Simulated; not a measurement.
**Vibrations at H_i in Li2ZnCl4 (Fd-3m)**

Aim: the vibrational modes that H_i brings to Li2ZnCl4 (Fd-3m) at charge +1. Model: a cell of 56 host atoms with 1 H put in, relaxed beforehand.

Main program and level: unnamed code; plane-wave PAW DFT, PBEsol; finite-displacement force constants among the atoms nearest to a defect, the others at rest; PAW set soft_1.

### Step 1. The structure

The cell holds 57 atoms: 16 Li, 8 Zn, 32 Cl and 1 H. Its edges and angles: a = 10.232 Å, b = 10.232 Å, c = 10.232 Å, α = 90.0°, β = 90.0°, γ = 90.0°. It derives from Li2ZnCl4 (space group Fd-3m). Nearest the centre at fractional (0.451, 0.549, 0.549): Cl26 at 1.46 Å, Li1 at 2.22 Å, Li12 at 2.26 Å, H57 at 2.29 Å, Li6 at 2.31 Å, Cl33 at 2.51 Å, Cl51 at 2.59 Å, Cl56 at 2.67 Å. The cell carries charge +1.

The cell's shortest repeat is 10.2 Å.

### Step 2. Vibrational modes, charge +1

Forces under small displacements give the force constants. A mode that lives on the defect needs only the atoms around it, at up to six displacements each.

The 6 atoms nearest to the defect's light atom are displaced in turn, the others stay at rest.

Contents of phon.qp1/input.yaml:

```yaml
crystal:
  lattice:
    - [10.23227833, 0.0, 0.0]
    - [0.0, 10.23227833, 0.0]
    - [0.0, 0.0, 10.23227833]
  atoms:
    - { symbol: Li, position: [0.38377887854, 0.35677062444, 0.62272842347] }
    - { symbol: Li, position: [0.37845336357, 0.88011916491, 0.12623947789] }
    - { symbol: Li, position: [0.87937914149, 0.37316197366, 0.12346702327] }
    - { symbol: Li, position: [0.87412533447, 0.88010028503, 0.62759182736] }
    - { symbol: Li, position: [0.37922654316, 0.12618297995, 0.87726426107] }
    - { symbol: Li, position: [0.41621380891, 0.62386742584, 0.33870697496] }
    - { symbol: Li, position: [0.87821959484, 0.12196797262, 0.3761281752] }
    - { symbol: Li, position: [0.87367347807, 0.62398504781, 0.88164980587] }
    - { symbol: Li, position: [0.1253580508, 0.12416562414, 0.62984751081] }
    - { symbol: Li, position: [0.1324344008, 0.62797039367, 0.10965902491] }
    - { symbol: Li, position: [0.6298465035, 0.12407135513, 0.12546361289] }
    - { symbol: Li, position: [0.64679330322, 0.61993514351, 0.62263928794] }
    - { symbol: Li, position: [0.12768588265, 0.36793255331, 0.8810988662] }
    - { symbol: Li, position: [0.13248291978, 0.8905857013, 0.37154384498] }
    - { symbol: Li, position: [0.62924641166, 0.36804290231, 0.37694915534] }
    - { symbol: Li, position: [0.63209078842, 0.87497104176, 0.87597439431] }
    - { symbol: Zn, position: [0.00217809336, -0.00105804283, 0.00371499] }
    - { symbol: Zn, position: [-0.00758417966, 0.48253745405, 0.51562596291] }
    - { symbol: Zn, position: [0.50457044149, -0.00536944844, 0.49904463538] }
    - { symbol: Zn, position: [0.50656256813, 0.49434923721, -0.0047956347] }
    - { symbol: Zn, position: [0.25620822524, 0.25335153815, 0.25089049696] }
    - { symbol: Zn, position: [0.23864094604, 0.76631288477, 0.76391780106] }
    - { symbol: Zn, position: [0.7516915249, 0.24923467953, 0.75309940524] }
    - { symbol: Zn, position: [0.75999499854, 0.75369932366, 0.24884706901] }
    - { symbol: Cl, position: [0.38300426259, 0.12339076706, 0.12410825353] }
    - { symbol: Cl, position: [0.35402807295, 0.62657205855, 0.61756970763] }
    - { symbol: Cl, position: [0.87929557442, 0.1227929804, 0.62285372944] }
    - { symbol: Cl, position: [0.88840293891, 0.62076335105, 0.12638037795] }
    - { symbol: Cl, position: [0.3745094389, 0.37036044922, 0.86782591658] }
    - { symbol: Cl, position: [0.37596186703, 0.86330666629, 0.3710315627] }
    - { symbol: Cl, position: [0.87471017665, 0.36822537143, 0.37232056531] }
    - { symbol: Cl, position: [0.87567620782, 0.87019433031, 0.87413195311] }
    - { symbol: Cl, position: [0.38431692151, 0.38466140193, 0.37948260739] }
    - { symbol: Cl, position: [0.38303962307, 0.87994157507, 0.88072760511] }
    - { symbol: Cl, position: [0.88123276366, 0.37788810082, 0.87971280405] }
    - { symbol: Cl, position: [0.88739350643, 0.87772934425, 0.38082442257] }
    - { symbol: Cl, position: [0.37505609685, 0.12085434144, 0.62789100096] }
    - { symbol: Cl, position: [0.37471105567, 0.6287096965, 0.11681817644] }
    - { symbol: Cl, position: [0.87552132142, 0.12794602619, 0.13121998934] }
    - { symbol: Cl, position: [0.87924115407, 0.62810833257, 0.63441632512] }
    - { symbol: Cl, position: [0.13369390064, 0.36457311069, 0.63502011792] }
    - { symbol: Cl, position: [0.13263547528, 0.86902019044, 0.13120731286] }
    - { symbol: Cl, position: [0.63255453305, 0.37213598172, 0.12931454488] }
    - { symbol: Cl, position: [0.62979571727, 0.86462863482, 0.62852702737] }
    - { symbol: Cl, position: [0.13247736423, 0.12528583798, 0.87600916494] }
    - { symbol: Cl, position: [0.13840334841, 0.62186565574, 0.40082000564] }
    - { symbol: Cl, position: [0.6312868478, 0.12471410067, 0.37234535703] }
    - { symbol: Cl, position: [0.62894120414, 0.6273011271, 0.86667656384] }
    - { symbol: Cl, position: [0.12683460925, 0.38328375616, 0.12553218413] }
    - { symbol: Cl, position: [0.12010846825, 0.88370346677, 0.62174031606] }
    - { symbol: Cl, position: [0.6240768434, 0.37913242176, 0.622722186] }
    - { symbol: Cl, position: [0.62600663064, 0.87594955719, 0.12273963005] }
    - { symbol: Cl, position: [0.12749694748, 0.12692139302, 0.38030193429] }
    - { symbol: Cl, position: [0.12079358172, 0.61998207337, 0.87672978832] }
    - { symbol: Cl, position: [0.62415622132, 0.12017071678, 0.87975709966] }
    - { symbol: Cl, position: [0.6382021294, 0.61940328466, 0.38065164608] }
    - { symbol: H, position: [0.24381129039, 0.62417634334, 0.5130914557] }
  host:
    repeats: [1, 1, 1]
    atoms:
      - { symbol: Li, position: [0.375, 0.375, 0.625] }
      - { symbol: Li, position: [0.375, 0.875, 0.125] }
      # ... 54 more atoms of the perfect host
total_charge: 1
basis:
  ecutwfc: 420
  xc_grid: 2
hamiltonian:
  xc: pbesol
  pseudopotentials: { kind: paw, paw: { folder: soft_1 }, xc_functional: pbe }
kpoints:
  mp_grid: { grid: [1, 1, 1] }
scf:
  occupations: { method: fermi_dirac, width: 0.01 }
  max_iter: 60
output: {}
checkpoint:
  read: "../qp1.relax_smeared.run"
  write: "../phon.qp1.run"
  compress: false
  write_wavefunctions: false
  write_every: 100000
phonons:
  supercell: [1, 1, 1]
  displaced_sites: [5, 17, 21, 25, 45, 56]
```

On the command line:

```sh
> dft run input.yaml --threads 4 --pin off --max-ram 7536MiB --backend cpu --events-out ev --progress --plain --runs-dir out
```

Numbers of over 12 decimals in the logs are rounded to 6 here.

The log of the run:

```text
[... repeated set-up lines and file paths are left out, and long positions are rounded to six places ...]
Engine: dft, aarch64-unknown-linux-gnu
Pseudopotentials: kind: paw
Pseudopotential: Li, paw, valence charge 3, recommended cutoff 420 eV (normal), soft_1/Li.paw
Pseudopotential: Zn, paw, valence charge 12, recommended cutoff 420 eV (normal), soft_1/Zn.paw
Pseudopotential: Cl, paw, valence charge 7, recommended cutoff 420 eV (normal), soft_1/Cl.paw
Pseudopotential: H, paw, valence charge 1, recommended cutoff 420 eV (normal), soft_1/H.paw
Functional definition: PBEsol
  exchange = pbesol_x
  correlation = pbesol_c
Crystal: 57 atoms, lattice volume = 1071.315 Å³
Basis set: ecut = 420 eV, 20863 PW (Γ), exchange–correlation on 144×144×144 points (8 copies of the dense FFT grid, shifted against one another)
Bands: 241, of which v1, the nominal top of the filled ones, is band 184 counted from 1 (183 counted from 0)
Symmetry: 1 space group operations
k-points: 1
Non-local potential: Li, projectors of the file, l = 0: 3, l = 1: 2, l = 2: 1
Non-local potential: Zn, projectors of the file, l = 0: 2, l = 1: 2, l = 2: 3, l = 3: 1
Non-local potential: Cl, projectors of the file, l = 0: 2, l = 1: 2, l = 2: 1
Non-local potential: H, projectors of the file, l = 0: 2, l = 1: 1
PAW form: soft (Blöchl's): semilocal exchange-correlation on the pseudo side does not see the compensation charge
PAW frozen core: Zn, regenerated for the run's functional, and the local potential with it (the file was generated under x = pbe(κ = 0.804, μ = 0.219515), c = pbe(β = 0.066725))
PAW frozen core: Cl, regenerated for the run's functional, and the local potential with it (the file was generated under x = pbe(κ = 0.804, μ = 0.219515), c = pbe(β = 0.066725))
PAW one-centre angular grid: Li, 110 points (default); XC on 64 Gauss nodes
PAW one-centre angular grid: Zn, 590 points (default); XC on 64 Gauss nodes
PAW one-centre angular grid: Cl, 110 points (default); XC on 64 Gauss nodes
PAW one-centre angular grid: H, 110 points (default); XC on 64 Gauss nodes
Initial density: read from a saved state, or passed on in memory by an earlier SCF of this step, an earlier step, the calling program or the single point that the run made first
Stability of the state it starts from, as read at its close in the unpolarized treatment: not read negative (Ritz values of 1 − χ₀K, real part plus size of imaginary part, from 1.1 to 1.3, by its mixing steps under no symmetry)
Initial wavefunctions: those read from a saved state, or passed on in memory by an earlier step or the calling program
Functional: x = pbesol(κ = 0.804, μ = 0.123457), c = pbesol(β = 0.046)
iter 1 solved again at ethr=1.87e-12 eV; its pass at ethr=3.10e-3 eV (dr2=6.87e-9 eV) is discarded
SCF iter   1: F=—  HF=-63545.628083 eV  |F-HF|=—  |Δ(HF+E_count)|=         —  Δρ=6.33e-7  dr2=6.87e-9  ethr=1.87e-12  ⟨swp⟩=4.0  Hψ=841  notcnv=0
preconditioner: auto → Resta (q_TF=auto, 2.283 Å⁻¹)  ε∞=3.7  [insulator: Δε(μ)=4.205 eV  Ē_g=12.638 eV  σ=0.010 eV  W_gap=1.00  n_scr=202 (ndim 8)  ℏωp=20.8 eV  f_vac=0.010  D(μ)=0.00/eV (n_scr^D=0)  ε∞_Penn≈3.7]
SCF iter   2: F=—  HF=-63545.628083 eV  |F-HF|=—  |Δ(HF+E_count)|=   1.21e-9  Δρ=3.83e-7  dr2=3.01e-9  ethr=1.87e-12  ⟨swp⟩=2.0  Hψ=270  notcnv=0
SCF iter   3: F=—  HF=-63545.628083 eV  |F-HF|=—  |Δ(HF+E_count)|=   1.64e-9  Δρ=3.76e-7  dr2=1.07e-9  ethr=1.00e-12  ⟨swp⟩=2.0  Hψ=408  notcnv=0
SCF iter   4: F=—  HF=-63545.628083 eV  |F-HF|=—  |Δ(HF+E_count)|=  2.11e-10  Δρ=6.71e-8  dr2=6.77e-11  ethr=1.00e-12  ⟨swp⟩=2.0  Hψ=314  notcnv=0
SCF iter   5: F=-63545.628083 eV  HF=-63545.628083 eV  |F-HF|=1.46e-11  |Δ(HF+E_count)|=  2.91e-11  Δρ=1.68e-8  dr2=3.18e-12  ethr=1.00e-12  ⟨swp⟩=4.0  Hψ=733  notcnv=0
SCF 1 converged in 5 iterations: F = -63545.628083 eV  dr2 = 3.18e-12
[...]
SCF 2 converged in 9 iterations: F = -63545.628069 eV  dr2 = 3.77e-12
[...]
SCF 12 converged in 9 iterations: F = -63545.628065 eV  dr2 = 3.51e-12
[...]
SCF 13 converged in 9 iterations: F = -63545.628053 eV  dr2 = 3.11e-12
[...]
SCF 14 converged in 9 iterations: F = -63545.628068 eV  dr2 = 4.97e-12
[...]
eigensolver tolerance schedule calibrated: the retry pair's looser diagonalisation under-reported the residual by θ = 0.68 (0.12/decade); [...]
[...]
SCF 33 converged in 9 iterations: F = -63545.628068 eV  dr2 = 3.89e-12
[...]
eigensolver tolerance schedule calibrated: the retry pair's looser diagonalisation under-reported the residual by θ = 0.68 (0.12/decade); [...]
[...]
SCF 34 converged in 9 iterations: F = -63545.628047 eV  dr2 = 3.50e-12
[...]
SCF 35 converged in 9 iterations: F = -63545.628071 eV  dr2 = 3.81e-12
[...]
eigensolver tolerance schedule calibrated: the retry pair's looser diagonalisation under-reported the residual by θ = 0.68 (0.12/decade); [...]
[...]
SCF 36 converged in 9 iterations: F = -63545.628065 eV  dr2 = 5.20e-12
[...]
SCF 37 converged in 9 iterations: F = -63545.628054 eV  dr2 = 4.18e-12
SCF converged after 5 iterations
Free energy (F): -63545.628083 eV
Harris-Foulkes:  -63545.628083 eV  (|F-HF|=1.46e-11)
Internal energy: -63545.628083 eV  (E = F + TS)
E sigma→0 (E₀):  -63545.628083 eV
Fermi energy:    4.298886 eV
--- Per-component energies (eV) ---
  E_band       = -2112.973297
  E_kinetic    = 6334.063512
  E_local      = -28193.941786  (includes V_loc(G=0)·N_el)
  E_nonlocal   = 7292.897458
  E_hartree    = 10256.320446
  E_xc         = -4170.003778
  E_vxc        = -4311.186988  (∫ρ·V_xc dr)
  E_paw        = -35790.988964  (= ΣΔE_a)
  E_vpaw       = -3747.451233  (= ΣTr[D̂ρ^β])
  E_aug_tail   = 0.004830  (compensation charges beyond the density's cutoff)
  E_ewald      = -19282.868479
  E_core_change = 8.888677  (= ΣΔE_core)
  E_smearing   = -0.000000  (= −TS)
  E_closure    = -0.000000  (closes the sum)
  E_deformation_potential = 10.789883  (in the stress; not in F)
  Σ components = -63545.628083   (vs F -63545.628083, Δ=0.00e0)
--- Forces (eV/Å), atoms counted from 1 ---
  atom   1  Li     0.00077800    -0.00027446     0.00013273
  atom   2  Li     0.00093236    -0.00091403     0.00022242
  [... 3 atoms left out ...]
  atom   6  Li    -0.00232688     0.00006883     0.00128944
  [... 5 atoms left out ...]
  atom  12  Li    -0.00036347    -0.00006216    -0.00091169
  [... 2 atoms left out ...]
  atom  15  Li    -0.00068649     0.00052822    -0.00150976
  [... 10 atoms left out ...]
  atom  26  Cl     0.00077139    -0.00159447    -0.00013841
  [... 6 atoms left out ...]
  atom  33  Cl     0.00173172    -0.00096427    -0.00015258
  [... 12 atoms left out ...]
  atom  46  Cl     0.00224060     0.00062515    -0.00045064
  [... 4 atoms left out ...]
  atom  51  Cl     0.00060712    -0.00031359    -0.00042726
  [... 4 atoms left out ...]
  atom  56  Cl     0.00164399    -0.00033189    -0.00110774
  atom  57  H     -0.00208001     0.00290207     0.00032503
  max |Σ_I F_I| component: 7.91e-6 eV/Å
--- Band table (eV) ---
  k-point 0: bands = ["-40.8023", "-40.6933", "-40.6925", "-40.6833", [... 233 left out ...] "11.9368", "11.9457", "11.9679", "11.9748"]
--- Phonons: 36 displaced members + reference (amplitude 0.0025 Å, Σ member SCF iterations 335) ---
  symmetry images taken by strict's conditions (phonons.symmetry_images: auto; settled by no image being taken that strict refuses)
  force constants formed among 6 of 57 sites (Li 5, Zn 17, Zn 21, Cl 25, Cl 45, H 56); the other 51 at rest. The modes move the named sites alone.
  the frequencies, the zero-point energy and the sums are of the block with the acoustic sum rule laid on its rows. Row sums over every site: 5.5e-4 eV/Å² at the most
  transpose residual: 2.7e-5 eV/Å²
  largest component of a force at the reference: 4.8e-3 eV/Å on a named site, 1.8e-3 eV/Å on a site at rest
  frequencies among the named sites at Γ of the cell (cm⁻¹): 71.23 90.86 102.11 114.24 116.87 189.81 191.09 191.98 196.82 204.36 210.79 230.23 276.39 329.70 365.26 767.95 879.93 995.51
  unstable modes among the named sites: 0
  frequencies as built, with no sum rule (cm⁻¹): 71.22 90.85 102.11 114.24 116.87 189.80 191.09 191.98 196.82 204.36 210.79 230.24 276.39 329.70 365.27 767.95 879.94 995.49
  zero-point energy: 0.342515 eV/cell   skipped modes (ω ≤ 0): 0
  not written: the harmonic force-constant file, the file of eigenvectors (these modes' are written with the force constants), the density of states and the dispersion, which are of every site
```

Elapsed: 4 min, on 4 threads of Arm Neoverse V1, shared host; peak memory 1.2 GiB; 15 min of CPU time.

The column dr2 measures how far the density is from self-consistency, as an energy; F and HF (Harris–Foulkes) agree once it is small.

Frequencies (cm⁻¹): 71, 91, 102, 114, 117, 190, 191, 192, 197, 204, 211, 230, 276, 330, 365, 768, 880, 996.

The highest modes, neighbours within 0.3 cm⁻¹ together, with the atoms that hold the largest share of the mass-weighted motion:

```
mode (cm⁻¹)  modes   mostly on  share
        996      1         H57   0.97
        880      1         H57   0.98
        768      1         H57   0.98
        365      1         Li6   0.99
        330      1  2 Cl atoms   0.99
        276      1         Li6   0.97
        230      1         Li6   1.00
        211      1  2 Cl atoms   0.56
        204      1  2 Zn atoms   0.61
        197      1  2 Zn atoms   0.79
        192      1  2 Zn atoms   0.61
        191      1        Zn22   0.83
```

Displacements in the mode at 996 cm⁻¹, the longest set to 1:

```
atom      x      y      z
 H57  -0.73  -0.04  -0.68
 Li6  -0.02   0.00  -0.02
```

The same force constants with one atom's mass changed (harmonic; one of equivalent atoms and modes; a selection: the three modes with most weight on each atom were tried, and rows pass where the shift fits the atom's share). 0.113 u is the muon, whose zero-point motion makes the harmonic value poor.

```
atom  mass (u)  new mass (u)  mode (cm⁻¹)  with the new mass (cm⁻¹)  old over new
Cl26    35.450        36.966          330                       326         1.010
Cl46    35.450        36.966          117                       116         1.009
Cl26    35.450        36.966           91                        90         1.010
 H57     1.008         0.113          996                      2935         0.339
 H57     1.008         0.113          880                      2604         0.338
 H57     1.008         0.113          768                      2274         0.338
 H57     1.008         2.014          996                       714         1.395
 H57     1.008         2.014          880                       628         1.400
 H57     1.008         2.014          768                       548         1.402
 H57     1.008         3.016          996                       591         1.683
 H57     1.008         3.016          880                       519         1.695
 H57     1.008         3.016          768                       452         1.700
```

### Step 3. Outcome

| Quantity | Value |
| --- | --- |
| atoms displaced | 6 |
| highest modes | 996, 880, 768, 365 cm⁻¹ |
| highest mode lies on | H57, share 0.97 |

In words: The highest mode among the displaced atoms lies at 996 cm⁻¹, with a share of 0.97 on H57. More than 3 % above the host's highest zone-centre mode (369 cm⁻¹, from a linear-response run of the host's unit cell, which may be at another functional or a lower cutoff, so it is good to some per cent) lie 996 cm⁻¹ (H57), 880 cm⁻¹ (H57), 768 cm⁻¹ (H57). A mode above the host's spectrum can't spread into the crystal, and holding atoms can only lower the highest mode, so that one is local unless the host has higher modes off the zone centre. In the relaxed cell the nearest neighbours of H57 are Cl26 at 1.55 Å, Cl46 at 1.58 Å and Li6 at 2.51 Å. Deuterium moves the 996 cm⁻¹ mode to 714 cm⁻¹, a ratio of 1.395 against √2 = 1.414 for a hydrogen on a fixed wall. Limits: harmonic modes at zero temperature, the far atoms held, one cell of 57 atoms sampled at the zone centre, and PBEsol's own bond lengths, which move frequencies by a few per cent.

[Logs are printed without paths, hosts, clocks, repeated set-up lines and the standing remarks that a program may print on its own settings, such as how far it seeks lower states.]

[Hosts, paths, dates, database ids (printed as entryN), source tags and the programs' standing remarks are cut or masked in the printed files.]

[For some hosts the program warned that the k-mesh of the response run may be too coarse for force constants and the static dielectric constant; such warnings are not shown here.]
